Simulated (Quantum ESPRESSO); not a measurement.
# Grüneisen parameters and expansion of ScF3 (Pm-3m), part 4 of 8

Which modes of ScF3 drive its thermal expansion?

Measurements to reproduce:
- volume expansion coefficient -24 1e-6/K near room temperature (given in “Descriptors for thermal expansion in solids”, 2017, arXiv:1701.03966)

Quantum ESPRESSO 7.5; DFT LDA, scalar-relativistic, plane waves, PseudoDojo norm-conserving pseudopotentials.

So far. Step 3 (Finding the static equilibrium): After the last step pw.x solved the final cell once more on a basis chosen for it, which moves the energy without moving the atoms. Step 4 (Self-consistent run): On a basis chosen for the relaxed cell the pressure is -0.011 GPa, small enough for phonons.

### Step 5. Zone-centre response

In a polar crystal the Born charges and ε∞ give the long-range dipole term that a finite supercell misses.

File ph.in:

```
phonons
&inputph
   prefix = 'x'
   outdir = './tmp'
   fildyn = 'x.dyn'
   tr2_ph = 1.0d-18
   epsil = .true.
/
0.000000000 0.000000000 0.000000000
```

File scf.in:

```
&control
   calculation = 'scf'
   prefix = 'x'
   outdir = './tmp'
   pseudo_dir = './pseudo'
   tprnfor = .true.
   tstress = .true.
/
&system
   ibrav = 0
   nat = 4
   ntyp = 2
   ecutwfc = 84.0
   occupations = 'fixed'
   nbnd = 18
/
&electrons
   conv_thr = 1.0d-12
   mixing_beta = 0.7
   electron_maxstep = 100
/
ATOMIC_SPECIES
 Sc     44.9559  Sc.upf
 F      18.9984  F.upf
CELL_PARAMETERS angstrom
     3.970287962    0.000000000    0.000000000
     0.000000000    3.970287962    0.000000000
     0.000000000    0.000000000    3.970287962
ATOMIC_POSITIONS crystal
 Sc     0.000000000   0.000000000   0.000000000
 F      0.500000000   0.000000000   0.000000000
 F      0.000000000   0.500000000   0.000000000
 F      0.000000000   0.000000000   0.500000000
K_POINTS automatic
 6 6 6 0 0 0
```

Launch:

```
OMP_NUM_THREADS=1 mpirun -n 8 ph.x -nk 8 -in ph.in > ph.out
```

Output:

```text
[banner, memory and clock lines left out]
Program PHONON v.7.5

     ./tmp/x.save/

     IMPORTANT: XC functional enforced from input :
     Exchange-correlation= PW
                           (   1   4   0   0   0   0   0)
     Any further DFT definition will be discarded
     Please, verify this is what you really want

     G-vector sticks info

     Reading collected, re-writing distributed wavefunctions in ./tmp/

     Number and degeneracy of irreps per q-point
       N         xq(1)         xq(2)         xq(3)   N irreps
       1   0.000000000   0.000000000   0.000000000       4
        3   3   3   3

     Calculation of q =    0.0000000   0.0000000   0.0000000

     phonons

     bravais-lattice index     =            0
     lattice parameter (alat)  =       7.5028  a.u.
     unit-cell volume          =     422.3404 (a.u.)^3
     number of atoms/cell      =            4
     number of atomic types    =            2
     kinetic-energy cut-off    =      84.0000  Ry
     charge density cut-off    =     336.0000  Ry
     convergence threshold     =      1.0E-18
     beta                      =       0.7000
     number of iterations used =            4
     Exchange-correlation= PW
                           (   1   4   0   0   0   0   0)

     celldm(1)=    7.50276  celldm(2)=    0.00000  celldm(3)=    0.00000
     celldm(4)=    0.00000  celldm(5)=    0.00000  celldm(6)=    0.00000

     crystal axes: (cart. coord. in units of alat)
               a(1) = (  1.0000  0.0000  0.0000 )
               a(2) = (  0.0000  1.0000  0.0000 )
               a(3) = (  0.0000  0.0000  1.0000 )

     reciprocal axes: (cart. coord. in units 2 pi/alat)
               b(1) = (  1.0000  0.0000  0.0000 )
               b(2) = (  0.0000  1.0000  0.0000 )
               b(3) = (  0.0000  0.0000  1.0000 )

     Atoms inside the unit cell:

     Cartesian axes

     site n.  atom      mass           positions (alat units)
        1  Sc     44.9559   tau(    1) = (    0.00000    0.00000    0.00000  )
        2  F      18.9984   tau(    2) = (    0.50000    0.00000    0.00000  )
        3  F      18.9984   tau(    3) = (    0.00000    0.50000    0.00000  )
        4  F      18.9984   tau(    4) = (    0.00000    0.00000    0.50000  )

     Computing dynamical matrix for
                    q = (   0.0000000   0.0000000   0.0000000 )

     49 Sym.Ops. (with q -> -q+G )

     G cutoff =  479.0946  (  43819 G-vectors)     FFT grid: ( 45, 45, 45)
     number of k points=    20
                       cart. coord. in units 2pi/alat
        k(    1) = (   0.0000000   0.0000000   0.0000000), wk =   0.0092593
        k(    2) = (   0.0000000   0.0000000   0.1666667), wk =   0.0555556
        k(    3) = (   0.0000000   0.0000000   0.3333333), wk =   0.0555556
        k(    4) = (   0.0000000   0.0000000  -0.5000000), wk =   0.0277778
        k(    5) = (   0.0000000   0.1666667   0.1666667), wk =   0.1111111
        k(    6) = (   0.0000000   0.1666667   0.3333333), wk =   0.2222222
        k(    7) = (   0.0000000   0.1666667  -0.5000000), wk =   0.1111111
        k(    8) = (   0.0000000   0.3333333   0.3333333), wk =   0.1111111
        k(    9) = (   0.0000000   0.3333333  -0.5000000), wk =   0.1111111
        k(   10) = (   0.0000000  -0.5000000  -0.5000000), wk =   0.0277778
        k(   11) = (   0.1666667   0.1666667   0.1666667), wk =   0.0740741
        k(   12) = (   0.1666667   0.1666667   0.3333333), wk =   0.2222222
        k(   13) = (   0.1666667   0.1666667  -0.5000000), wk =   0.1111111
        k(   14) = (   0.1666667   0.3333333   0.3333333), wk =   0.2222222
        k(   15) = (   0.1666667   0.3333333  -0.5000000), wk =   0.2222222
        k(   16) = (   0.1666667  -0.5000000  -0.5000000), wk =   0.0555556
        k(   17) = (   0.3333333   0.3333333   0.3333333), wk =   0.0740741
        k(   18) = (   0.3333333   0.3333333  -0.5000000), wk =   0.1111111
        k(   19) = (   0.3333333  -0.5000000  -0.5000000), wk =   0.0555556
        k(   20) = (  -0.5000000  -0.5000000  -0.5000000), wk =   0.0092593

     PseudoPot. # 1 for Sc read from file:
     ./pseudo/Sc.upf
     Pseudo is Norm-conserving + core correction, Zval = 11.0
     Using radial grid of 1622 points,  6 beta functions with:
                l(1) =   0
                l(2) =   0
                l(3) =   1
                l(4) =   1
                l(5) =   2
                l(6) =   2

     PseudoPot. # 2 for F  read from file:
     ./pseudo/F.upf
     Pseudo is Norm-conserving + core correction, Zval =  7.0
     Using radial grid of  824 points,  5 beta functions with:
                l(1) =   0
                l(2) =   0
                l(3) =   1
                l(4) =   1
                l(5) =   2

     Mode symmetry, O_h (m-3m)  point group:

     Electric field:
     Dielectric constant
     Born effective charges as d Force / d E

     Atomic displacements:
     There are    4 irreducible representations

     Representation     1      3 modes -  To be done

     Representation     2      3 modes -  To be done

     Representation     3      3 modes -  To be done

     Representation     4      3 modes -  To be done

     Alpha used in Ewald sum =   2.8000

     Electric Fields Calculation

      thresh= 1.000E-02 alpha_mix =  0.700 |ddv_scf|^2 =  1.797E-08

      thresh= 1.341E-05 alpha_mix =  0.700 |ddv_scf|^2 =  2.994E-09

      thresh= 5.471E-06 alpha_mix =  0.700 |ddv_scf|^2 =  5.027E-11

      thresh= 7.090E-07 alpha_mix =  0.700 |ddv_scf|^2 =  1.630E-12

      thresh= 1.277E-07 alpha_mix =  0.700 |ddv_scf|^2 =  1.885E-14

      thresh= 1.373E-08 alpha_mix =  0.700 |ddv_scf|^2 =  6.330E-17

      thresh= 7.956E-10 alpha_mix =  0.700 |ddv_scf|^2 =  7.925E-19

     End of electric fields calculation

          Dielectric constant in cartesian axis

          (       2.266882960       0.000000000       0.000000000 )
          (       0.000000000       2.266882960       0.000000000 )
          (       0.000000000       0.000000000       2.266882960 )

          Effective charges (d Force / dE) in cartesian axis without acoustic sum rule applied (asr)

           atom    1  Sc    Mean Z*:        3.97428
      Ex  (        3.97428        0.00000        0.00000 )
      Ey  (        0.00000        3.97428        0.00000 )
      Ez  (        0.00000        0.00000        3.97428 )
           atom    2  F     Mean Z*:       -1.32465
      Ex  (       -2.69380        0.00000        0.00000 )
      Ey  (        0.00000       -0.64008        0.00000 )
      Ez  (        0.00000        0.00000       -0.64008 )
           atom    3  F     Mean Z*:       -1.32465
      Ex  (       -0.64008        0.00000        0.00000 )
      Ey  (        0.00000       -2.69380        0.00000 )
      Ez  (        0.00000        0.00000       -0.64008 )
           atom    4  F     Mean Z*:       -1.32465
      Ex  (       -0.64008        0.00000        0.00000 )
      Ey  (        0.00000       -0.64008        0.00000 )
      Ez  (        0.00000        0.00000       -2.69380 )

          Effective charges Sum: Mean:        0.00032
              0.00032        0.00000        0.00000
              0.00000        0.00032        0.00000
              0.00000        0.00000        0.00032

          Effective charges (d Force / dE) in cartesian axis with asr applied:
           atom    1  Sc    Mean Z*:        3.97420
      E*x (        3.97420        0.00000        0.00000 )
      E*y (        0.00000        3.97420        0.00000 )
      E*z (        0.00000        0.00000        3.97420 )
           atom    2  F     Mean Z*:       -1.32473
      E*x (       -2.69388        0.00000        0.00000 )
      E*y (        0.00000       -0.64016        0.00000 )
      E*z (        0.00000        0.00000       -0.64016 )
           atom    3  F     Mean Z*:       -1.32473
      E*x (       -0.64016        0.00000        0.00000 )
      E*y (        0.00000       -2.69388        0.00000 )
      E*z (        0.00000        0.00000       -0.64016 )
           atom    4  F     Mean Z*:       -1.32473
      E*x (       -0.64016        0.00000        0.00000 )
      E*y (        0.00000       -0.64016        0.00000 )
      E*z (        0.00000        0.00000       -2.69388 )

     Representation #   1 modes #   1   2   3

     Self-consistent Calculation

      thresh= 1.000E-02 alpha_mix =  0.700 |ddv_scf|^2 =  8.576E-07

      thresh= 9.260E-05 alpha_mix =  0.700 |ddv_scf|^2 =  5.055E-08

      thresh= 2.248E-05 alpha_mix =  0.700 |ddv_scf|^2 =  1.483E-09

      thresh= 3.851E-06 alpha_mix =  0.700 |ddv_scf|^2 =  1.481E-11

      thresh= 3.849E-07 alpha_mix =  0.700 |ddv_scf|^2 =  7.614E-14

      thresh= 2.759E-08 alpha_mix =  0.700 |ddv_scf|^2 =  1.503E-15

      thresh= 3.877E-09 alpha_mix =  0.700 |ddv_scf|^2 =  7.203E-18

      thresh= 2.684E-10 alpha_mix =  0.700 |ddv_scf|^2 =  2.245E-19

     End of self-consistent calculation

     Convergence has been achieved

     Representation #   2 modes #   4   5   6

     Self-consistent Calculation

      thresh= 1.000E-02 alpha_mix =  0.700 |ddv_scf|^2 =  5.818E-07

[...]
End of self-consistent calculation

     Convergence has been achieved

     Representation #   3 modes #   7   8   9

     Self-consistent Calculation

[...]
thresh= 1.257E-10 alpha_mix =  0.700 |ddv_scf|^2 =  1.362E-19

     End of self-consistent calculation

     Convergence has been achieved

     Representation #   4 modes #  10  11  12

     Self-consistent Calculation

      thresh= 1.000E-02 alpha_mix =  0.700 |ddv_scf|^2 =  3.413E-07

      thresh= 5.842E-05 alpha_mix =  0.700 |ddv_scf|^2 =  3.791E-10

      thresh= 1.947E-06 alpha_mix =  0.700 |ddv_scf|^2 =  1.310E-11

      thresh= 3.619E-07 alpha_mix =  0.700 |ddv_scf|^2 =  2.380E-13

      thresh= 4.878E-08 alpha_mix =  0.700 |ddv_scf|^2 =  1.692E-16

      thresh= 1.301E-09 alpha_mix =  0.700 |ddv_scf|^2 =  3.977E-18

      thresh= 1.994E-10 alpha_mix =  0.700 |ddv_scf|^2 =  4.408E-20

     End of self-consistent calculation

     Convergence has been achieved

     Number of q in the star =    1
     List of q in the star:
          1   0.000000000   0.000000000   0.000000000

          Dielectric constant in cartesian axis

          (       2.266882960       0.000000000       0.000000000 )
          (       0.000000000       2.266882960       0.000000000 )
          (       0.000000000       0.000000000       2.266882960 )

          Effective charges (d Force / dE) in cartesian axis without acoustic sum rule applied (asr)

           atom    1  Sc    Mean Z*:        3.97428
      Ex  (        3.97428        0.00000        0.00000 )
      Ey  (        0.00000        3.97428        0.00000 )
      Ez  (        0.00000        0.00000        3.97428 )
           atom    2  F     Mean Z*:       -1.32465
      Ex  (       -2.69380        0.00000        0.00000 )
      Ey  (        0.00000       -0.64008        0.00000 )
      Ez  (        0.00000        0.00000       -0.64008 )
           atom    3  F     Mean Z*:       -1.32465
      Ex  (       -0.64008        0.00000        0.00000 )
      Ey  (        0.00000       -2.69380        0.00000 )
      Ez  (        0.00000        0.00000       -0.64008 )
           atom    4  F     Mean Z*:       -1.32465
      Ex  (       -0.64008        0.00000        0.00000 )
      Ey  (        0.00000       -0.64008        0.00000 )
      Ez  (        0.00000        0.00000       -2.69380 )

          Effective charges Sum: Mean:        0.00032
              0.00032        0.00000        0.00000
              0.00000        0.00032        0.00000
              0.00000        0.00000        0.00032

          Effective charges (d Force / dE) in cartesian axis with asr applied:
           atom    1  Sc    Mean Z*:        3.97420
      E*x (        3.97420        0.00000        0.00000 )
      E*y (        0.00000        3.97420        0.00000 )
      E*z (        0.00000        0.00000        3.97420 )
           atom    2  F     Mean Z*:       -1.32473
      E*x (       -2.69388        0.00000        0.00000 )
      E*y (        0.00000       -0.64016        0.00000 )
      E*z (        0.00000        0.00000       -0.64016 )
           atom    3  F     Mean Z*:       -1.32473
      E*x (       -0.64016        0.00000        0.00000 )
      E*y (        0.00000       -2.69388        0.00000 )
      E*z (        0.00000        0.00000       -0.64016 )
           atom    4  F     Mean Z*:       -1.32473
      E*x (       -0.64016        0.00000        0.00000 )
      E*y (        0.00000       -0.64016        0.00000 )
      E*z (        0.00000        0.00000       -2.69388 )

     Diagonalizing the dynamical matrix

     q = (    0.000000000   0.000000000   0.000000000 )

 **************************************************************************
     freq (    1) =       0.068193 [THz] =       2.274661 [cm-1]
     freq (    2) =       0.068193 [THz] =       2.274661 [cm-1]
     freq (    3) =       0.068193 [THz] =       2.274661 [cm-1]
     freq (    4) =       3.715316 [THz] =     123.929601 [cm-1]
     freq (    5) =       3.715316 [THz] =     123.929601 [cm-1]
     freq (    6) =       3.715316 [THz] =     123.929601 [cm-1]
     freq (    7) =       5.631576 [THz] =     187.849171 [cm-1]
     freq (    8) =       5.631576 [THz] =     187.849171 [cm-1]
     freq (    9) =       5.631576 [THz] =     187.849171 [cm-1]
     freq (   10) =      14.708403 [THz] =     490.619523 [cm-1]
     freq (   11) =      14.708403 [THz] =     490.619523 [cm-1]
     freq (   12) =      14.708403 [THz] =     490.619523 [cm-1]
 **************************************************************************

     Mode symmetry, O_h (m-3m)  point group:

     freq (   1-   3) =          2.3  [cm-1]   --> T_1u G_15  G_4- I
     freq (   4-   6) =        123.9  [cm-1]   --> T_2u G_25  G_5-
     freq (   7-   9) =        187.8  [cm-1]   --> T_1u G_15  G_4- I
     freq (  10-  12) =        490.6  [cm-1]   --> T_1u G_15  G_4- I
```

Run time: 3.6 min. Hardware: 8 MPI ranks of Arm Neoverse V1, shared host; 29 min of CPU time.

ε∞:

```
2.27 0.00 0.00
0.00 2.27 0.00
0.00 0.00 2.27
```

Born charge (rows field, columns displacement), before the sum rule (e), principal values of the symmetric part by kind of site:

```csv
atom,atoms with these values,low,middle,high,mean
Sc1,1,3.97,3.97,3.97,3.97
F2,3,-2.69,-0.64,-0.64,-1.32
```

In full for F2:

```
-2.69  0.00  0.00
 0.00 -0.64  0.00
 0.00  0.00 -0.64
```

The Born charges sum to zero within 3.2e-4 e; the rest is removed before use. Acoustic frequencies in this log differ from zero by the error of the sum rule, which ph.x does not impose.

(Part 4 of 8 ends here.)

[Logs are printed without paths, hosts, clocks, repeated set-up lines and the standing remarks that a program may print on its own settings, such as how far it seeks lower states.]

[Hosts, paths, dates, database ids (printed as entryN), source tags and the programs' standing remarks are cut or masked in the printed files.]

[A step with changed settings may run another functional than the one named; its input shows which.]

[Pressures of single members of a volume series are the stress at the run's cutoff; with an incomplete basis they can lie off −dE/dV of the same runs, and they are not shown converged.]
